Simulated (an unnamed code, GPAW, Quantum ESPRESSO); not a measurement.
# Simulated XPS, UPS and emission spectra of BaS, part 7 of 7

What would valence photoemission of BaS look like, and what sets its shape?

From the literature, measured:
- Band energy, S L2,3 X-ray emission energy of the feature assigned to Ba 5p-derived bands, absolute emission energy (not referenced to the valence band maximum): 147.1 eV (soft X-ray emission spectroscopy; commercial 99.7% powder pressed on carbon tape, handled without air exposure; Additional feature in core-level emission, assigned to Ba 5p by aligning calculated and experimental energy scales; absolute energy includes S 2p core level, spin-orbit component not stated). “Satellite-Dominated Sulfur L2,3 X-ray Emission of Alkaline Earth Metal Sulfides”, 2023, pmc:9909793.

unnamed code, Quantum ESPRESSO 7.5 and GPAW 26.7.0; DFT, PBEsol, plane-wave PAW, default files, scalar-relativistic (the session's first sound run).

So far, gap on the path (eV): step 2 (self-consistent run, DOS and bands, PBEsol) 2.08; step 3 (with spin–orbit coupling, PBEsol spin-orbit) 2.04; step 4 (with LDA) 2.01; step 8 (Quantum ESPRESSO: bands) 2.06.

**9. The same cell in GPAW**

This step: DFT, PBEsol, PAW datasets of GPAW, plane waves, scalar-relativistic (GPAW 26.7.0).

GPAW, with its own PAW datasets and plane waves, is a further check on the main run's cell.

Contents of run.py:

```python
import json
import numpy as np
from ase import Atoms
from ase.parallel import paropen
from gpaw import GPAW, PW, FermiDirac, Mixer, MixerDif, setup_paths

setup_paths.insert(0, '.')
atoms = Atoms(['Ba', 'S'],
              cell=[[0.0, 3.19375, 3.19375], [3.19375, 0.0, 3.19375], [3.19375, 3.19375, 0.0]],
              scaled_positions=[[0.0, 0.0, 0.0], [0.5, 0.5, 0.5]],
              pbc=(True, True, True))
params = dict(mode=PW(420),
              xc='PBEsol',
              kpts={'size': (8, 8, 8), 'gamma': True},
              occupations=FermiDirac(0.02),
              nbands=-8,
              maxiter=200,
              txt='gs.txt')
atoms.calc = calc = GPAW(**params)
atoms.get_potential_energy()
ef = calc.get_fermi_level()
nk, ns = len(calc.get_ibz_k_points()), calc.get_number_of_spins()
out = dict(free=atoms.get_potential_energy(force_consistent=True), ef=ef, nel=calc.get_number_of_electrons(), cell=atoms.cell[:], frac=atoms.get_scaled_positions(wrap=False),
           eig=[[calc.get_eigenvalues(k, s) for k in range(nk)] for s in range(ns)], forces=atoms.get_forces(apply_constraint=False))
dense = calc.fixed_density(kpts={'size': (12, 12, 12), 'gamma': True}, txt='dos.txt')
out['eig_dense'] = [[dense.get_eigenvalues(k, s) for k in range(len(dense.get_ibz_k_points()))] for s in range(ns)]
dos = dense.dos(shift_fermi_level=False)
e = ef + np.arange(-30, 12, 0.05)
out['e'], out['dos'] = e - ef, dos.raw_dos(e, width=0.1)
kpts = [[0.0, 0.0, 0.0], [0.033333, 0.0, 0.033333], [0.066667, 0.0, 0.066667], [0.1, 0.0, 0.1], ..., [0.5, 0.0, 0.5]]  # list cut here
bands = calc.fixed_density(kpts=kpts, symmetry='off', txt='bands.txt', convergence={'bands': -2})
out['band_e'] = [[bands.get_eigenvalues(k, s) for k in range(len(kpts))] for s in range(ns)]
with paropen('out.json', 'w') as f:
    json.dump(out, f, default=lambda a: a.tolist())
```

Command:

```console
> gpaw-setup -f PBEsol Ba > setup.log
> gpaw-setup -f PBEsol S > setup.log
> OMP_NUM_THREADS=1 mpirun -n 4 gpaw python run.py > run.log
```

Numbers of over 12 decimals in the logs are rounded to 6 here.

Output:

```text
__  _  _
 | _ |_)|_||  |
 |__||  | ||/\| - 26.7.0

units:  Angstrom and eV
cores:  4
OpenMP: True

Versions:

Paths:

Git-hashes:

OMP_NUM_THREADS: 1

Environment variables:
  GPAW_CPUPY:          False
  GPAW_DEBUG:          False
  GPAW_MPI_BACKEND:    cgpaw
  GPAW_MPI_OPTIONS:    None
  GPAW_NO_C_EXTENSION: False
  GPAW_NO_GPU_MPI:     False
  GPAW_TRACE:          False
  GPAW_USE_GPUS:       False

Input parameters:
  mode=PW(ecut=420.0),
  kpts=MonkhorstPack(size=(8, 8, 8), gamma=True),
  maxiter=200,
  nbands=-8,
  occupations=Occupations(name='fermi-dirac', width=0.02, fixmagmom=False),
  xc=XC(name='PBEsol')

Diagonalizing LCAO Hamiltonian
Converting LCAO to pw mode

                 S

       Ba

Atoms  # Å, Bohr magnetons
|   | symbol |        x |        y |        z |    initial magnetic moments |
|---|--------|----------|----------|----------|-----------------------------|
| 0 |     Ba | 0.000000 | 0.000000 | 0.000000 | ( 0.0000,  0.0000,  0.0000) |
| 1 |      S | 3.193750 | 3.193750 | 3.193750 | ( 0.0000,  0.0000,  0.0000) |

Unit cell  # Å
| periodic |        x |        y |        z |  lengths |    angles |
|----------|----------|----------|----------|----------|-----------|
|      yes | 0.000000 | 3.193750 | 3.193750 | 4.516645 | 60.000000 |
|      yes | 3.193750 | 0.000000 | 3.193750 | 4.516645 | 60.000000 |
|      yes | 3.193750 | 3.193750 | 0.000000 | 4.516645 | 60.000000 |

Number of symmetries: 48
Symmetry operations  # r_c * U_cc + t_c -> r_c
|    | kind |            matrix            |
|----|------|------------------------------|
|  0 |  σ   |  1, 0, 0,  1, 0,-1,  1,-1, 0 |
|  1 |  C2  |  1, 0, 0,  1,-1, 0,  1, 0,-1 |
|  2 |  E   |  1, 0, 0,  0, 1, 0,  0, 0, 1 |
|  3 |  σ   |  1, 0, 0,  0, 0, 1,  0, 1, 0 |
|  4 |  C4  |  1, 0,-1,  1, 0, 0,  1,-1, 0 |
|  5 |  S6  |  1, 0,-1,  1,-1, 0,  1, 0, 0 |
|  6 |  σ   |  1, 0,-1,  0, 1,-1,  0, 0,-1 |
|  7 |  C3  |  1, 0,-1,  0, 0,-1,  0, 1,-1 |
|  8 |  S6  |  1,-1, 0,  1, 0, 0,  1, 0,-1 |
|  9 |  C4  |  1,-1, 0,  1, 0,-1,  1, 0, 0 |
| 10 |  C3  |  1,-1, 0,  0,-1, 1,  0,-1, 0 |
| 11 |  σ   |  1,-1, 0,  0,-1, 0,  0,-1, 1 |
| 12 |  σ   |  0, 1, 0,  1, 0, 0,  0, 0, 1 |
| 13 |  C4  |  0, 1, 0,  0, 1,-1, -1, 1, 0 |
| 14 |  C3  |  0, 1, 0,  0, 0, 1,  1, 0, 0 |
| 15 |  S6  |  0, 1, 0, -1, 1, 0,  0, 1,-1 |
| 16 |  C2  |  0, 1,-1,  1, 0,-1,  0, 0,-1 |
| 17 |  σ   |  0, 1,-1,  0, 1, 0, -1, 1, 0 |
| 18 |  S4  |  0, 1,-1,  0, 0,-1,  1, 0,-1 |
| 19 |  C4  |  0, 1,-1, -1, 1, 0,  0, 1, 0 |
| 20 |  C3  |  0, 0, 1,  1, 0, 0,  0, 1, 0 |
| 21 |  σ   |  0, 0, 1,  0, 1, 0,  1, 0, 0 |
| 22 |  S6  |  0, 0, 1,  0,-1, 1, -1, 0, 1 |
| 23 |  C4  |  0, 0, 1, -1, 0, 1,  0,-1, 1 |
| 24 |  S4  |  0, 0,-1,  1, 0,-1,  0, 1,-1 |
| 25 |  C3  |  0, 0,-1,  0, 1,-1,  1, 0,-1 |
| 26 |  C2  |  0, 0,-1,  0,-1, 0, -1, 0, 0 |
| 27 |  S6  |  0, 0,-1, -1, 0, 0,  0,-1, 0 |
| 28 |  S4  |  0,-1, 1,  1,-1, 0,  0,-1, 0 |
| 29 |  C4  |  0,-1, 1,  0, 0, 1, -1, 0, 1 |
| 30 |  C2  |  0,-1, 1,  0,-1, 0,  1,-1, 0 |
| 31 |  σ   |  0,-1, 1, -1, 0, 1,  0, 0, 1 |
| 32 |  C3  |  0,-1, 0,  1,-1, 0,  0,-1, 1 |
| 33 |  S6  |  0,-1, 0,  0, 0,-1, -1, 0, 0 |
| 34 |  S4  |  0,-1, 0,  0,-1, 1,  1,-1, 0 |
| 35 |  C2  |  0,-1, 0, -1, 0, 0,  0, 0,-1 |
| 36 |  C2  | -1, 1, 0,  0, 1, 0,  0, 1,-1 |
| 37 |  S6  | -1, 1, 0,  0, 1,-1,  0, 1, 0 |
| 38 |  S4  | -1, 1, 0, -1, 0, 1, -1, 0, 0 |
| 39 |  C3  | -1, 1, 0, -1, 0, 0, -1, 0, 1 |
| 40 |  S6  | -1, 0, 1,  0, 0, 1,  0,-1, 1 |
| 41 |  C2  | -1, 0, 1,  0,-1, 1,  0, 0, 1 |
| 42 |  C3  | -1, 0, 1, -1, 1, 0, -1, 0, 0 |
| 43 |  S4  | -1, 0, 1, -1, 0, 0, -1, 1, 0 |
| 44 |  C2  | -1, 0, 0,  0, 0,-1,  0,-1, 0 |
| 45 |  i   | -1, 0, 0,  0,-1, 0,  0, 0,-1 |
| 46 |  σ   | -1, 0, 0, -1, 1, 0, -1, 0, 1 |
| 47 |  C2  | -1, 0, 0, -1, 0, 1, -1, 1, 0 |

BZ-sampling:
  Number of BZ points: 512
  Number of IBZ points: 29

  Monkhorst-Pack size: [8, 8, 8]
  Monkhorst-Pack shift: [0.0625, 0.0625, 0.0625]

K-points  # in reciprocal-cell coordinates
|     |                                coordinates |     weight |
|-----|--------------------------------------------|------------|
|   0 | (  0.00000000,   0.00000000,   0.00000000) | 0.00195312 |
|   1 | (  0.12500000,   0.12500000,   0.00000000) | 0.01171875 |
|   2 | (  0.12500000,   0.12500000,   0.12500000) | 0.01562500 |
|   3 | (  0.25000000,   0.12500000,   0.12500000) | 0.02343750 |
|   4 | (  0.25000000,   0.25000000,   0.00000000) | 0.01171875 |
|   5 | (  0.25000000,   0.25000000,   0.12500000) | 0.04687500 |
|   6 | (  0.25000000,   0.25000000,   0.25000000) | 0.01562500 |
|   7 | (  0.37500000,   0.25000000,  -0.37500000) | 0.04687500 |
|   8 | (  0.37500000,   0.25000000,   0.12500000) | 0.04687500 |
|   9 | (  0.37500000,   0.25000000,   0.25000000) | 0.04687500 |
| ... |                                            |            |
|  28 | (  0.50000000,   0.50000000,   0.50000000) | 0.00781250 |

Plane wave coefficients: 1288
Cutoff: 420.0 eV

Spin-components: 1 (collinear spins)
Bands:           16
Projectors:      11
Spin-degeneracy: 2
Datatype:        complex128

  Storage: CPU
  Wave functions: 9_228_032 bytes (2_307_008 per core)
  Projectors: 12_688_544 bytes (3_172_136 per core)

Parallelization:
  kpt:    4
  domain: 1
  band:   1

Density:
  Valence electrons: 16.0
  Components: 1
  Grid points: [24 24 24]
  Charge: 0.0  # |e|

Potential:
  Grid points: [24 24 24]

species:
  Ba:
    name:    Barium
    Z:       56.0
    valence: 10
    core:    46
    charge:  0.0  # [|e|]
    compensation charges:
      type: gauss
      rc: 0.37  # [Å]
      lmax: 2
    cutoffs:
      filter: 2.06  # [Å]
      core: 2.33  # [Å]
    projectors
    | kind |    occ | energy [eV] | rcut [Å] |
    |------|--------|-------------|----------|
    |   5s |  2.000 |     -33.673 |    1.164 |
    |   6s |  2.000 |      -3.245 |    1.164 |
    |   5p |  6.000 |     -18.749 |    1.164 |
    |    p |        |       0.000 |    1.164 |
    |    d |        |       0.000 |    1.164 |
    |    d |        |      27.211 |    1.164 |

    Using partial waves for Ba as LCAO basis

  S:
    name:    Sulfur
    Z:       16.0
    valence: 6
    core:    10
    charge:  0.0  # [|e|]
    compensation charges:
      type: gauss
      rc: 0.24  # [Å]
      lmax: 2
    cutoffs:
      filter: 1.77  # [Å]
      core: 1.66  # [Å]
    projectors
    | kind |    occ | energy [eV] | rcut [Å] |
    |------|--------|-------------|----------|
    |   3s |  2.000 |     -17.192 |    0.974 |
    |   3p |  4.000 |      -6.978 |    0.979 |
    |    s |        |      10.020 |    0.974 |
    |    p |        |      20.234 |    0.979 |
    |    d |        |       0.000 |    0.900 |

    Using partial waves for S as LCAO basis

Reference energy: -232030.927357  # eV

eigensolver:
  PPCG
  Converge bands: occupied
  niter=2

density mixing:
  MSR1-Mixer
  Pratt-step length: 0.05
  Maximum mixing coefficient: 0.75
  Old densities: 10
  SVD Regularization: 0.005
  Good broyden scale: 1.0
  Trust region scale: 1.0
  Backstep threshold: 4.0
  History deletion threshold: 6.0
  Fourier metric: weight=20.0, sigma=0.015

occupation numbers:
  Fermi-Dirac:
    width: 0.0200  # eV

poisson solver:
  ecut: 3360.0  # eV

xc functional:
  name: PBEsol with 2 nearest neighbor stencil

convergence criteria:
- Maximum [total energy] change in last 3 cyles: 0.0005 eV / valence electron
- Maximum integral of absolute [dens]ity change: 0.0001 electrons / valence electron
- Maximum integral of absolute [eigenst]ate change: 4e-08 eV^2 / valence electron
maximum number of iterations: 200

SCF iterations
|iter     |      energy | eigst |  dens |
|---------|-------------|-------|-------|
|iter:   1|  -11.078056 | -0.26 |       |
|iter:   2|  -10.994321 | -2.13 | -1.05 |
|iter:   3|  -10.678909 | -1.97 | -1.10 |
|iter:   4|  -10.678675 | -3.49 | -1.56 |
|iter:   5|  -10.680041c| -4.08 | -1.94 |
|iter:   6|  -10.680111c| -5.32 | -2.83 |
|iter:   7|  -10.680113c| -7.22 | -3.58 |
|iter:   8|  -10.680113c| -8.10c| -3.99 |
|iter:   9|  -10.680113c| -9.09c| -5.36c|

Converged in 9 steps
Energy contributions relative to reference atoms: (reference = -232030.927357)

Energy contributions:
  Kinetic:           9.305593
  Coulomb:          -8.216776
  Zero:             -0.054754
  External:          0.000000
  Xc:              -11.714177
  Entropy:          -0.000000
  Spinorbit:         0.000000
  ----------------------------
  Free energy:     -10.680113
  Extrapolated:    -10.680113

dipole moment: (-38.599234, -38.599234, -38.599234)  # |e|*Ang

Fermi level: 5.928
Eigenvalues  # (at kpt = [0.000, 0.000, 0.000])
| band index |      eig [eV] | occ [0-2] |
|------------|---------------|-----------|
|          0 |       -21.248 |     2.000 |
|          1 |        -6.320 |     2.000 |
|          2 |        -6.320 |     2.000 |
|          3 |        -6.320 |     2.000 |
|          4 |        -5.588 |     2.000 |
|          5 |         4.745 |     2.000 |
|          6 |         4.745 |     2.000 |
|          7 |         4.745 |     2.000 |
|          8 |         8.177 |     0.000 |
|          9 |         8.552 |     0.000 |
|         10 |         8.552 |     0.000 |
|         11 |         8.552 |     0.000 |
|         12 |         9.501 |     0.000 |
|         13 |         9.501 |     0.000 |
|         14 |        13.160 |     0.000 |
|         15 |        19.479 |     0.000 |

Gap: 2.008 eV
Transition (v -> c):
  (s=0, k=0, n=7, [0.00, 0.00, 0.00]) -> (s=0, k=24, n=8, [0.50, 0.50, 0.00])
Direct/indirect transitions are different
Direct gap: 2.142 eV
Transition at: (s=0, k=24, n=7, [0.50, 0.50, 0.00])

Forces  # eV/Ang
|        x |       y |       z |
|----------|---------|---------|
|  0.00000 | 0.00000 | 0.00000 |  # Ba   0
| -0.00000 | 0.00000 | 0.00000 |  # S    1

```

This step gave:

- free energy: -10.68 eV
- Fermi energy: 5.928 eV
- gap on the path: 2.008 eV
- least direct gap on the path: 2.142 eV
- gap from the DOS mesh: 2.008 eV

The electronic bands at the labelled points (eV, zero at the valence-band maximum; v1 is the highest filled band, c1 the lowest empty one):

```
          point      v4     v3     v2     v1    c1    c2    c3    c4
              Γ  -10.33   0.00   0.00   0.00  3.43  3.81  3.81  3.81
0.53 of the way   -9.73  -1.31  -0.17  -0.17  2.62  4.68  5.32  5.90
              X  -10.24  -0.53  -0.13  -0.13  2.01  5.92  5.95  7.51
0.47 of the way  -10.08  -0.53  -0.38  -0.27  2.31  6.23  6.24  6.87
              U   -9.73  -0.96  -0.61  -0.54  3.20  5.88  6.56  6.73
      jump to K   -9.73  -0.96  -0.61  -0.54  3.20  5.88  6.56  6.73
0.47 of the way   -9.41  -1.49  -0.93  -0.37  4.05  4.77  4.99  6.02
              Γ  -10.33   0.00   0.00   0.00  3.43  3.81  3.81  3.81
0.53 of the way   -9.48  -1.27  -0.68  -0.68  4.06  4.81  4.81  5.41
              L   -9.07  -1.97  -1.09  -1.09  5.49  5.51  6.29  6.29
0.53 of the way   -9.41  -1.46  -0.83  -0.76  4.54  4.72  6.70  6.79
              W   -9.68  -1.13  -0.50  -0.50  4.20  4.20  6.26  6.82
0.53 of the way   -9.96  -0.62  -0.54  -0.29  2.59  6.04  6.22  6.79
              X  -10.24  -0.53  -0.13  -0.13  2.01  5.92  5.95  7.51
```

The electronic bands as a text plot (rows in eV, shown from -8.0 to 4.8 only):

```
    4.5 |   ++++            +++  +++      +++ +       ++++ +
    4.0 |+++++             +   +++++++++++++++           +++
    3.4 |+++++            +          ++++                   +
    2.9 |     +          +                                   +
    2.4 |      ++++    ++                                     ++
    1.8 |          ++++                                         +
    1.3 |
    0.8 |
    0.2 |*                            **
   -0.3 |***********************************             ********
   -0.8 |   **    ***   ************      ***************   **
   -1.4 |     ****        ********           **       ******
   -1.9 |                                      *******
   -2.4 |
   -3.0 |
   -3.5 |
   -4.0 |
   -4.5 |
   -5.1 |
   -5.6 |
   -6.1 |
   -6.7 |
   -7.2 |
   -7.7 |
         Γ           X  U|K            Γ         L        W     X
```

The DOS has structure finer than the step of the table below, so its rows give means over 0.5 eV, whole bins alone (the curve runs from -13.4 to 7.98 eV). Peaks (eV: height): -11.92: 4.04, -11.22: 12.6, -9.52: 3.29, -0.62: 6.08, 6.08: 3.76.

DOS against E, zero at the valence-band maximum; means over each step:

```
E (eV)  DOS (states/eV/cell)
 -13.0                     0
 -12.5                0.0624
 -12.0                  2.76
 -11.5                  4.20
 -11.0                  4.97
 -10.5                0.0161
 -10.0                 0.825
  -9.5                  2.76
  -9.0                 0.397
  -8.5                     0
  -8.0                     0
  -7.5                     0
  -7.0                     0
  -6.5                     0
  -6.0                     0
  -5.5                     0
  -5.0                     0
  -4.5                     0
  -4.0                     0
  -3.5                     0
  -3.0                     0
  -2.5                     0
  -2.0                 0.262
  -1.5                  2.12
  -1.0                  3.94
  -0.5                  4.90
   0.0                 0.776
   0.5                3.0e-5
   1.0                     0
   1.5                     0
   2.0                0.0861
   2.5                 0.399
   3.0                 0.623
   3.5                  1.01
   4.0                  1.31
   4.5                  1.42
   5.0                  2.17
   5.5                  2.73
   6.0                  3.03
   6.5                  3.25
   7.0                  2.32
   7.5                  1.83
```

**10. Cross-check between programs**

Same cell, functional and SCF mesh; potentials, basis and cutoffs are each program's own. Levels count from each run's own zero.

```
            quantity  unnamed   QE  GPAW
gap on the path (eV)    2.08  2.06  2.01
```

**11. Summary of results**

```
least gap on the mesh and the path                           : 2.08 eV
strongest listed peak within 13 eV of the zero, at 1486.7 eV : 11.1 eV binding, mostly Ba 5p
strongest listed peak within 13 eV of the zero, at 21.2 eV   : 0.5 eV binding, mostly S 3p
PBEsol (2.1 s on 4 threads)                                  : gap 2.08 eV, highest Al Kα peak within 13 eV at 11.1 eV (Ba 5p)
spin–orbit (16 s on 4 threads)                               : gap 2.04 eV, highest Al Kα peak within 13 eV at 10.6 eV (Ba 5p)
LDA (2.1 s on 4 threads)                                     : gap 2.01 eV, highest Al Kα peak within 13 eV at 11.2 eV (Ba 5p)
qe                                                           : gap 2.06 eV, highest Al Kα peak within 13 eV at 11.1 eV (Ba 5p)
```

**Reading.** BaS is an insulator or semiconductor at the base level (gap 2.08 eV), and its valence spectrum changes with photon energy as the shells' cross sections do. At 1486.7 eV the valence spectrum has its highest listed peaks within 13 eV at 9.5 eV (S 3s) and 11.1 eV (Ba 5p). The shell named is the one with most of the intensity, cross sections included, not always the one with most states there. In the main run, from 1486.7 eV towards hard X-rays the Ba 5s share grows by 15 points, as its cross section falls more slowly with photon energy than those of the shells it gains on. With spin-orbit coupling on, the gap on the path moves from 2.08 to 2.04 eV. With LDA, the gap on the path moves from 2.08 to 2.01 eV. The plane-wave programs agree on the gap on the path to 0.07 eV. No difference from the measured values is worked out, since they weren't matched one to one with these outputs. At 21.2 eV the area is led by S 3p (100 %), at 8047.8 eV by Ba 5p (53 %), a shell that the model's window at 21.2 eV leaves out. These are Kohn–Sham levels; self-energy shifts and satellites are missing. Each run has its own recipe for the spectra (widths, photon energies, in some runs the light), so peak heights and places can differ between runs for that reason too. Semilocal Kohn–Sham gaps are too small as a rule.

[Logs are printed without paths, hosts, clocks, repeated set-up lines and the standing remarks that a program may print on its own settings, such as how far it seeks lower states.]

[Hosts, paths, dates, database ids (printed as entryN), source tags and the programs' standing remarks are cut or masked in the printed files.]

[Maps of the electrostatic potential energy from the unnamed code leave out the sawtooth potential of an applied field or a dipole correction, so their vacuum need not be flat; work functions include it.]

[Peak lists hold at most the 14 tallest peaks of each spectrum; further lines can be left out.]
